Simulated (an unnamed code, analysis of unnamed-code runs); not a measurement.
# LaScO3 (Pnma), nudged elastic band: V_O hop (3.0 Å) (q = +2)

Aim: the barrier of one jump in LaScO3 (Pnma) at charge +2: V_O hop (3.0 Å). The model is a cell of 40 host atoms with 1 O taken out; O is the atom that moves.

Method: plane-wave PAW DFT, PBE; nudged elastic band between two relaxed defect structures at fixed charge in a uniform background, in the unnamed code.

### Step 1. Starting point

The cell holds 39 atoms: 8 La, 8 Sc and 23 O. Its edges and angles: a = 9.939 Å, b = 8.156 Å, c = 10.018 Å, α = 65.4°, β = 48.2°, γ = 66.4°. It derives from LaScO3 (space group Pnma). Nearest the centre at fractional (0.648, 0.398, 0.352): Sc10 at 1.48 Å, O34 at 1.51 Å, La2 at 2.37 Å, O18 at 2.53 Å, O24 at 2.65 Å, La7 at 2.69 Å, O28 at 2.83 Å, Sc12 at 2.97 Å. The cell carries charge +2.

The cell's shortest repeat is 8.2 Å.

### Step 2. Relaxation of the start point, charge +2

The ends come first: from an unrelaxed start the top is counted from too high an energy, and the barrier comes out too low. Small random displacements break the symmetry of the ideal sites, so that the defect can distort if it gains by it. The charge of +2 is set by the electron count, and a uniform background keeps the cell neutral.

Contents of qp2.start/input.yaml:

```yaml
crystal:
  lattice:
    - [0.0, 8.14383348, 5.69789441]
    - [5.83496955, 0.0, 5.69789441]
    - [5.83496955, 8.14383348, 0.0]
  atoms:
    - { symbol: La, position: [0.15377151, 0.85806603, 0.09622849] }
    - { symbol: La, position: [0.65377151, 0.35806603, 0.59622849] }
    - { symbol: La, position: [0.35806603, 0.15377151, 0.39193397] }
    - { symbol: La, position: [0.85806603, 0.65377151, 0.89193397] }
    - { symbol: La, position: [0.14193397, 0.34622849, 0.10806603] }
    - { symbol: La, position: [0.64193397, 0.84622849, 0.60806603] }
    - { symbol: La, position: [0.34622849, 0.64193397, 0.40377151] }
    - { symbol: La, position: [0.84622849, 0.14193397, 0.90377151] }
    - { symbol: Sc, position: [0.25, 0.75, 0.75] }
    - { symbol: Sc, position: [0.75, 0.25, 0.25] }
    - { symbol: Sc, position: [0.25, 0.25, 0.75] }
    - { symbol: Sc, position: [0.75, 0.75, 0.25] }
    - { symbol: Sc, position: [0.0, 0.5, 0.5] }
    - { symbol: Sc, position: [0.5, 0.0, 0.0] }
    - { symbol: Sc, position: [0.0, 0.0, 0.5] }
    - { symbol: Sc, position: [0.5, 0.5, 0.0] }
    - { symbol: O, position: [0.30693376, 0.59194801, 0.94306624] }
    - { symbol: O, position: [0.80693376, 0.09194801, 0.44306624] }
    - { symbol: O, position: [0.09194801, 0.30693376, 0.65805199] }
    - { symbol: O, position: [0.59194801, 0.80693376, 0.15805199] }
    - { symbol: O, position: [0.40805199, 0.19306624, 0.84194801] }
    - { symbol: O, position: [0.90805199, 0.69306624, 0.34194801] }
    - { symbol: O, position: [0.19306624, 0.90805199, 0.55693376] }
    - { symbol: O, position: [0.69306624, 0.40805199, 0.05693376] }
    - { symbol: O, position: [0.17650896, 0.52702004, 0.76964742] }
    - { symbol: O, position: [0.67650896, 0.02702004, 0.26964742] }
    - { symbol: O, position: [0.02702004, 0.17650896, 0.02682359] }
    - { symbol: O, position: [0.52702004, 0.67650896, 0.52682359] }
    - { symbol: O, position: [0.27682359, 0.51964742, 0.27702004] }
    - { symbol: O, position: [0.77682359, 0.01964742, 0.77702004] }
    - { symbol: O, position: [0.01964742, 0.27682359, 0.42650896] }
    - { symbol: O, position: [0.51964742, 0.77682359, 0.92650896] }
    - { symbol: O, position: [0.32349104, 0.97297996, 0.73035258] }
    - { symbol: O, position: [0.82349104, 0.47297996, 0.23035258] }
    - { symbol: O, position: [0.97297996, 0.82349104, 0.97317641] }
    - { symbol: O, position: [0.22317641, 0.98035258, 0.22297996] }
    - { symbol: O, position: [0.72317641, 0.48035258, 0.72297996] }
    - { symbol: O, position: [0.48035258, 0.22317641, 0.07349104] }
    - { symbol: O, position: [0.98035258, 0.72317641, 0.57349104] }
total_charge: 2
basis:
  ecutwfc: 420
  xc_grid: 2
hamiltonian:
  xc: pbe
kpoints:
  mp_grid: { grid: [1, 1, 1] }
scf:
  occupations: { method: fixed }
  max_iter: 80
output:
  forces: true
relax:
  f_tol: 0.02
  max_steps: 70
  random_displacement: { amplitude: 0.03, seed: 8800 }
```

Run with:

```console
$ dft run input.yaml --threads 4 --pin off --max-ram 7536MiB --backend cpu --events-out ev --progress --plain --runs-dir out
```

Numbers of over 12 decimals in the logs are rounded to 6 here.

The log of the run:

```text
[... repeated set-up lines and file paths are left out, and long positions are rounded to six places ...]
The last accepted step is kept in <dir> (removed where the run ends without a failure and the disk answers)
Engine: dft, aarch64-unknown-linux-gnu
Pseudopotentials: kind: paw
Pseudopotential: La, paw, valence charge 11, recommended cutoff 420 eV (normal), La.paw
Pseudopotential: Sc, paw, valence charge 11, recommended cutoff 420 eV (normal), Sc.paw
Pseudopotential: O, paw, valence charge 6, recommended cutoff 420 eV (normal), O.paw
Functional definition: PBE
  parameter kappa = 0.804
  parameter beta = 0.066725
  exchange = pbe_x(kappa = kappa, mu = beta*pi^2/3)
  correlation = pbe_c(beta = beta)
Crystal: 39 atoms, lattice volume = 541.517 Å³
Basis set: ecut = 420 eV, 10651 PW (Γ), exchange–correlation on 144×120×144 points (8 copies of the dense FFT grid, shifted against one another)
Bands: 195, of which v1, the nominal top of the filled ones, is band 156 counted from 1 (155 counted from 0)
Symmetry: 1 space group operations
k-points: 1
Non-local potential: La, projectors of the file, l = 0: 3, l = 1: 2, l = 2: 2, l = 3: 3
Non-local potential: Sc, projectors of the file, l = 0: 3, l = 1: 2, l = 2: 3, l = 3: 1
Non-local potential: O, projectors of the file, l = 0: 2, l = 1: 2, l = 2: 1
PAW form: soft (Blöchl's): semilocal exchange-correlation on the pseudo side does not see the compensation charge
PAW one-centre angular grid: La, 590 points (default); XC on 64 Gauss nodes
PAW one-centre angular grid: Sc, 590 points (default); XC on 64 Gauss nodes
PAW one-centre angular grid: O, 110 points (default); XC on 64 Gauss nodes
Initial density: superposition of atomic densities (neutral atoms scaled as one to the charged cell's electrons: chi_scale 0, normalization atom), corrected by the library's trained network
Initial wavefunctions: pseudopotential atomic-orbital guess
Functional: x = pbe(κ = 0.804, μ = 0.219515), c = pbe(β = 0.066725)
SCF iter   1: F=—  HF=-80239.518913 eV  |F-HF|=—  |Δ(HF+E_count)|=         —  Δρ=2.14e-2  dr2=7.41e0  ethr=1.77e-3  ⟨swp⟩=4.0  Hψ=680  notcnv=0  defer=35
preconditioner: auto → Resta (q_TF=auto, 2.489 Å⁻¹)  ε∞=4.2  [insulator: Δε(μ)=2.829 eV  Ē_g=14.873 eV  n_scr=130 (ndim 8)  ℏωp=26.7 eV  f_vac=0.000  ε∞_Penn≈4.2]
SCF iter   2: F=—  HF=-80237.924833 eV  |F-HF|=—  |Δ(HF+E_count)|=    1.59e0  Δρ=1.14e-2  dr2=1.89e0  ethr=1.77e-3  ⟨swp⟩=3.0  Hψ=311  notcnv=0  defer=36
SCF iter   3: F=—  HF=-80237.479710 eV  |F-HF|=—  |Δ(HF+E_count)|=   4.45e-1  Δρ=8.36e-3  dr2=6.52e-1  ethr=6.07e-4  ⟨swp⟩=4.0  Hψ=311  notcnv=0  defer=37
SCF iter   4: F=—  HF=-80237.348044 eV  |F-HF|=—  |Δ(HF+E_count)|=   1.32e-1  Δρ=2.40e-3  dr2=4.92e-2  ethr=2.09e-4  ⟨swp⟩=4.0  Hψ=355  notcnv=0  defer=37
SCF iter   5: F=—  HF=-80237.348758 eV  |F-HF|=—  |Δ(HF+E_count)|=   7.15e-4  Δρ=1.62e-3  dr2=2.13e-2  ethr=1.58e-5  ⟨swp⟩=4.0  Hψ=279  notcnv=0  defer=37
SCF iter   6: F=—  HF=-80237.347629 eV  |F-HF|=—  |Δ(HF+E_count)|=   1.13e-3  Δρ=6.27e-4  dr2=2.74e-3  ethr=6.82e-6  ⟨swp⟩=3.0  Hψ=304  notcnv=0  defer=37
SCF iter   7: F=—  HF=-80237.347502 eV  |F-HF|=—  |Δ(HF+E_count)|=   1.26e-4  Δρ=1.74e-4  dr2=1.77e-4  ethr=8.79e-7  ⟨swp⟩=2.0  Hψ=345  notcnv=0  defer=37
SCF iter   8: F=—  HF=-80237.347593 eV  |F-HF|=—  |Δ(HF+E_count)|=   9.04e-5  Δρ=9.62e-5  dr2=4.66e-5  ethr=5.67e-8  ⟨swp⟩=2.0  Hψ=302  notcnv=0  defer=37
SCF iter   9: F=-80237.347597 eV  HF=-80237.347598 eV  |F-HF|=1.48e-6  |Δ(HF+E_count)|=   5.15e-6  Δρ=3.79e-5  dr2=6.72e-6  ethr=3.21e-9  ⟨swp⟩=3.0  Hψ=787  notcnv=0
SCF 1 converged in 9 iterations: F = -80237.347597 eV  dr2 = 6.72e-6
  greatest PAW one-centre occupation: 0.998 electrons in one spin orbital (limit 2), on the Sc atom at site 15 (counted from 0), in its partial waves of l = 0
relax step   1: F+E_penalty+E_count = -80237.34759651 eV  Δ(F+E_penalty+E_count) = +0.000e0 eV  max|allowed force component| = 3.036e0 eV/Å  Δτ_max = 0.0000 Å  (9 SCF iters, dr2 threshold 1.00e-5 eV, accepted)
[... the SCF cycles and remarks between the steps are left out from here to the last step ...]
relax step   2: F+E_penalty+E_count = -80239.10991776 eV  Δ(F+E_penalty+E_count) = -1.762e0 eV  max|allowed force component| = 9.553e-1 eV/Å  Δτ_max = 0.1949 Å  (7 SCF iters, dr2 threshold 1.00e-4 eV, accepted)
relax step   3: F+E_penalty+E_count = -80239.55134036 eV  Δ(F+E_penalty+E_count) = -4.414e-1 eV  max|allowed force component| = 2.773e-1 eV/Å  Δτ_max = 0.2000 Å  (7 SCF iters, dr2 threshold 5.70e-5 eV, accepted)
relax step   4: F+E_penalty+E_count = -80239.55673198 eV  Δ(F+E_penalty+E_count) = -5.392e-3 eV  max|allowed force component| = 2.035e-1 eV/Å  Δτ_max = 0.1847 Å  (7 SCF iters, dr2 threshold 6.48e-6 eV, accepted)
relax step   5: F+E_penalty+E_count = -80239.60477671 eV  Δ(F+E_penalty+E_count) = -4.804e-2 eV  max|allowed force component| = 4.649e-2 eV/Å  Δτ_max = 0.1513 Å  (7 SCF iters, dr2 threshold 3.49e-6 eV, accepted)
SCF iter   1: F=—  HF=-80239.609262 eV  |F-HF|=—  |Δ(HF+E_count)|=         —  Δρ=1.34e-3  dr2=8.58e-3  ethr=3.62e-5  ⟨swp⟩=4.0  Hψ=329  notcnv=0  defer=37
SCF iter   2: F=—  HF=-80239.608264 eV  |F-HF|=—  |Δ(HF+E_count)|=   9.98e-4  Δρ=7.42e-4  dr2=2.70e-3  ethr=2.75e-6  ⟨swp⟩=3.0  Hψ=236  notcnv=0  defer=37
SCF iter   3: F=—  HF=-80239.608124 eV  |F-HF|=—  |Δ(HF+E_count)|=   1.40e-4  Δρ=4.86e-4  dr2=1.12e-3  ethr=8.64e-7  ⟨swp⟩=2.0  Hψ=278  notcnv=0  defer=37
SCF iter   4: F=—  HF=-80239.607904 eV  |F-HF|=—  |Δ(HF+E_count)|=   2.20e-4  Δρ=8.14e-5  dr2=3.10e-5  ethr=3.60e-7  ⟨swp⟩=2.0  Hψ=276  notcnv=0  defer=36
SCF iter   5: F=—  HF=-80239.607268 eV  |F-HF|=—  |Δ(HF+E_count)|=   6.36e-4  Δρ=2.39e-5  dr2=2.83e-6  ethr=9.93e-9  ⟨swp⟩=2.0  Hψ=278  notcnv=0  defer=31
SCF iter   6: F=—  HF=-80239.607270 eV  |F-HF|=—  |Δ(HF+E_count)|=   1.59e-6  Δρ=1.79e-5  dr2=1.49e-6  ethr=9.09e-10  ⟨swp⟩=2.0  Hψ=304  notcnv=0  defer=31
SCF iter   7: F=—  HF=-80239.607270 eV  |F-HF|=—  |Δ(HF+E_count)|=   6.57e-8  Δρ=4.87e-6  dr2=1.20e-7  ethr=4.77e-10  ⟨swp⟩=2.0  Hψ=265  notcnv=0  defer=31
SCF iter   8: F=-80239.607270 eV  HF=-80239.607270 eV  |F-HF|=1.01e-8  |Δ(HF+E_count)|=   1.09e-7  Δρ=1.19e-6  dr2=9.37e-9  ethr=3.21e-11  ⟨swp⟩=4.0  Hψ=538  notcnv=0
SCF 6 converged in 8 iterations: F = -80239.607270 eV  dr2 = 9.37e-9
relax step   6: F+E_penalty+E_count = -80239.60726993 eV  Δ(F+E_penalty+E_count) = -2.493e-3 eV  max|allowed force component| = 1.877e-2 eV/Å  Δτ_max = 0.0352 Å  (8 SCF iters, accepted)
SCF converged after 8 iterations
Free energy (F): -80239.607270 eV
Harris-Foulkes:  -80239.607270 eV  (|F-HF|=1.01e-8)
Internal energy: -80239.607270 eV  (E = F + TS)
E sigma→0 (E₀):  -80239.607270 eV
Fermi energy:    9.627108 eV
--- Per-component energies (eV) ---
  E_band       = -1037.233450
  E_kinetic    = 7659.432231
  E_local      = -16033.792499  (includes V_loc(G=0)·N_el)
  E_nonlocal   = 2491.581600
  E_hartree    = 5742.124214
  E_xc         = -3661.927248
  E_vxc        = -4399.726989  (∫ρ·V_xc dr)
  E_paw        = -54598.176910  (= ΣΔE_a)
  E_vpaw       = -2239.032925  (= ΣTr[D̂ρ^β])
  E_aug_tail   = 0.056193  (compensation charges beyond the density's cutoff)
  E_ewald      = -21838.904851
  E_smearing   = -0.000000  (= −TS)
  E_closure    = 0.000000  (closes the sum)
  E_deformation_potential = 41.169148  (in the stress; not in F)
  Σ components = -80239.607270   (vs F -80239.607270, Δ=0.00e0)
--- Forces (eV/Å), atoms counted from 1 ---
  atom   1  La     0.01152908    -0.00676984     0.00529113
  atom   2  La    -0.00198656     0.00184663    -0.00469784
  atom   3  La     0.01682343     0.00286697    -0.01877622
  atom   4  La    -0.00339459    -0.00253424     0.00282479
  atom   5  La     0.01171795     0.00258139    -0.00670258
  atom   6  La     0.00638375     0.00035046     0.00620106
  atom   7  La     0.00759876     0.00115617     0.00555727
  atom   8  La    -0.00476975    -0.00708295    -0.00478350
  atom   9  Sc     0.00138501    -0.00771369     0.01036759
  atom  10  Sc     0.00197130     0.00298692     0.00027193
  atom  11  Sc    -0.00900784     0.00486507     0.00484044
  atom  12  Sc    -0.01111395    -0.00418084     0.00225335
  atom  13  Sc    -0.00582327    -0.00037328    -0.00241966
  atom  14  Sc     0.00093622    -0.00345464    -0.00605759
  atom  15  Sc     0.00109117    -0.00335673     0.00527567
  atom  16  Sc    -0.00723896     0.00003883     0.00534009
  atom  17  O      0.00137421     0.00371885    -0.00232480
  atom  18  O      0.00186558     0.00070086    -0.00392129
  atom  19  O     -0.00574294    -0.00446761    -0.00296643
  atom  20  O      0.00225130     0.00335960    -0.01241940
  atom  21  O      0.00059267    -0.00150046     0.00266215
  atom  22  O      0.00664828     0.00404690    -0.00063845
  atom  23  O      0.00219415     0.00315102     0.00297830
  atom  24  O      0.00938122    -0.00979850    -0.00045897
  atom  25  O     -0.00239405    -0.00462045    -0.00309704
  atom  26  O     -0.01231175     0.01221078     0.01430803
  atom  27  O     -0.00191618     0.00827936    -0.01339270
  atom  28  O     -0.00485134     0.00159815    -0.00009674
  atom  29  O     -0.00009131     0.00265893     0.00399927
  atom  30  O      0.00237378     0.00492664     0.00417018
  atom  31  O     -0.00177333    -0.00424308     0.00692553
  atom  32  O     -0.00253334     0.00453052     0.00048098
  atom  33  O     -0.00299871    -0.00233084    -0.00094699
  atom  34  O     -0.00652775    -0.00341000     0.01148884
  atom  35  O      0.00349270    -0.00068789     0.00269884
  atom  36  O      0.00081514     0.00014633    -0.00117420
  atom  37  O     -0.00545177     0.00154001    -0.00323681
  atom  38  O     -0.00145717    -0.00380307     0.00007040
  atom  39  O      0.00097832     0.00276955    -0.00995258
  max |Σ_I F_I| component: 5.80e-5 eV/Å
--- Relaxed structure (6 steps of the walk, 6 accepted, 0 SCFs on fresh bases) ---
  F+E_penalty+E_count = -80239.60726993 eV   max|allowed force component| = 1.877e-2 eV/Å
  atoms:
    - { symbol: La, position: [0.161588, 0.838178, 0.102942] }
    - { symbol: La, position: [0.653286, 0.369955, 0.600236] }
    - { symbol: La, position: [0.351386, 0.137270, 0.389559] }
    - { symbol: La, position: [0.858118, 0.661145, 0.888412] }
    - { symbol: La, position: [0.148069, 0.354693, 0.112816] }
    - { symbol: La, position: [0.638812, 0.843889, 0.607304] }
    - { symbol: La, position: [0.334408, 0.668768, 0.396510] }
    - { symbol: La, position: [0.848496, 0.138513, 0.896263] }
    - { symbol: Sc, position: [0.250819, 0.750263, 0.747926] }
    - { symbol: Sc, position: [0.777736, 0.239202, 0.231020] }
    - { symbol: Sc, position: [0.231381, 0.241389, 0.773422] }
    - { symbol: Sc, position: [0.748988, 0.751006, 0.250220] }
    - { symbol: Sc, position: [0.002675, 0.498339, 0.503008] }
    - { symbol: Sc, position: [0.498535, 0.003711, -0.006245] }
    - { symbol: Sc, position: [-0.015112, 0.004938, 0.502574] }
    - { symbol: Sc, position: [0.508035, 0.496573, 0.001614] }
    - { symbol: O, position: [0.313811, 0.595250, 0.936085] }
    - { symbol: O, position: [0.786672, 0.101809, 0.454553] }
    - { symbol: O, position: [0.104670, 0.304970, 0.650145] }
    - { symbol: O, position: [0.589189, 0.819563, 0.158433] }
    - { symbol: O, position: [0.405658, 0.195794, 0.838750] }
    - { symbol: O, position: [0.911917, 0.682784, 0.340061] }
    - { symbol: O, position: [0.179114, 0.906210, 0.565230] }
    - { symbol: O, position: [0.694881, 0.403051, 0.062178] }
    - { symbol: O, position: [0.201123, 0.524747, 0.736626] }
    - { symbol: O, position: [0.663196, 0.033252, 0.285245] }
    - { symbol: O, position: [0.032918, 0.165671, 0.031697] }
    - { symbol: O, position: [0.528963, 0.680490, 0.528871] }
    - { symbol: O, position: [0.277302, 0.527727, 0.275466] }
    - { symbol: O, position: [0.776675, 0.017300, 0.781171] }
    - { symbol: O, position: [0.023997, 0.274332, 0.423662] }
    - { symbol: O, position: [0.520014, 0.776207, 0.925484] }
    - { symbol: O, position: [0.332584, 0.987169, 0.706243] }
    - { symbol: O, position: [0.802020, 0.469812, 0.247528] }
    - { symbol: O, position: [0.973993, 0.817694, 0.972355] }
    - { symbol: O, position: [0.224535, 0.965289, 0.232714] }
    - { symbol: O, position: [0.730138, 0.466760, 0.728310] }
    - { symbol: O, position: [0.464326, 0.229635, 0.076075] }
    - { symbol: O, position: [0.972140, 0.726078, 0.576479] }
```

The job ended after 17 s (4 threads of Arm Neoverse V1, shared host; peak memory 0.77 GiB).

The steps of the relaxation:

```tsv
step	energy less that of the first step (eV)	largest force component (eV/Å)
1	0.0000	3.0357
2	-1.7623	0.9553
3	-2.2037	0.2773
4	-2.2091	0.2035
5	-2.2572	0.0465
6	-2.2597	0.0188
```

The atoms that moved most (Å, from the sites as typed, ahead of the random displacement, the mean shift of all atoms taken out):

```tsv
atom	dx	dy	dz	length
O25	-0.205	-0.065	0.131	0.252
Sc10	-0.173	0.075	0.100	0.214
La7	0.115	-0.152	0.089	0.210
O33	-0.057	-0.119	0.137	0.190
La3	-0.110	-0.070	-0.128	0.183
Sc11	0.087	0.042	-0.151	0.179
O34	0.082	-0.032	-0.136	0.162
La1	-0.076	0.122	-0.065	0.158
```

Final coordinates:

```xyz
39
Lattice="0.0000 8.1438 5.6979 5.8350 0.0000 5.6979 5.8350 8.1438 0.0000" Properties=species:S:1:pos:R:3 pbc="T T T"
La    5.4914    2.1543    5.6966
La    5.6610   10.2085    5.8303
La    3.0740    6.0341    2.7843
La    9.0416   14.2234    8.6566
La    2.7279    2.1246    2.8647
La    8.4677   10.1482    8.4483
La    6.2159    5.9525    5.7160
La    6.0379   14.2090    5.6239
Sc    8.7419    8.1336    5.7041
Sc    2.7437    8.2151    5.7944
Sc    5.9214    8.1830    2.6938
Sc    5.8421    8.1374    8.5468
Sc    5.8428    4.1182    2.8547
Sc   -0.0148    4.0091    2.8617
Sc    2.9613    3.9698   -0.0580
Sc    2.9069    4.1505    5.7242
O     8.9353   10.1789    5.1797
O     3.2464   10.1083    5.0625
O     5.5731    6.1471    2.3341
O     5.7066    6.0885    8.0269
O     6.0365   10.1343    3.4270
O     5.9683   10.1959    9.0864
O     8.5858    6.0618    6.1841
O     2.7146    6.1654    6.2559
O     7.3601    7.6369    4.1359
O     1.8584    7.7239    3.9683
O     1.1516    0.5262    1.1315
O     7.0566    8.6148    6.8913
O     4.6866    4.5017    4.5870
O     4.6591   12.6868    4.5240
O     4.0728    3.6457    1.6998
O     9.9293   11.7719    7.3857
O     9.8810    8.4600    7.5198
O     4.1857    8.5473    7.2468
O    10.4449   15.8507   10.2088
O     6.9903    3.7238    6.7795
O     6.9732   11.8774    6.8198
O     1.7838    4.4009    3.9541
O     7.6004   12.6117    9.6763
```

Neighbours of O34 at the end:

```tsv
atom	distance (Å)
Sc10	2.073
Sc12	2.145
La5	2.611
La2	2.635
O18	2.844
O28	2.894
O24	2.970
O20	2.995
La4	3.006
O22	3.046
```

Read from the output:

```yaml
free_energy: -80239.6073 eV
largest_move_from_the_ideal_geometry_of_this_structure_a_common_shift_of_the_far_atoms_taken_out: 0.2589 Å
```

The relaxation gained 2.260 eV and ended with a largest force component of 0.019 eV/Å.

[end of part 1 of 3]

[Logs are printed without paths, hosts, clocks, repeated set-up lines and the standing remarks that a program may print on its own settings, such as how far it seeks lower states.]

[Hosts, paths, dates, database ids (printed as entryN), source tags and the programs' standing remarks are cut or masked in the printed files.]
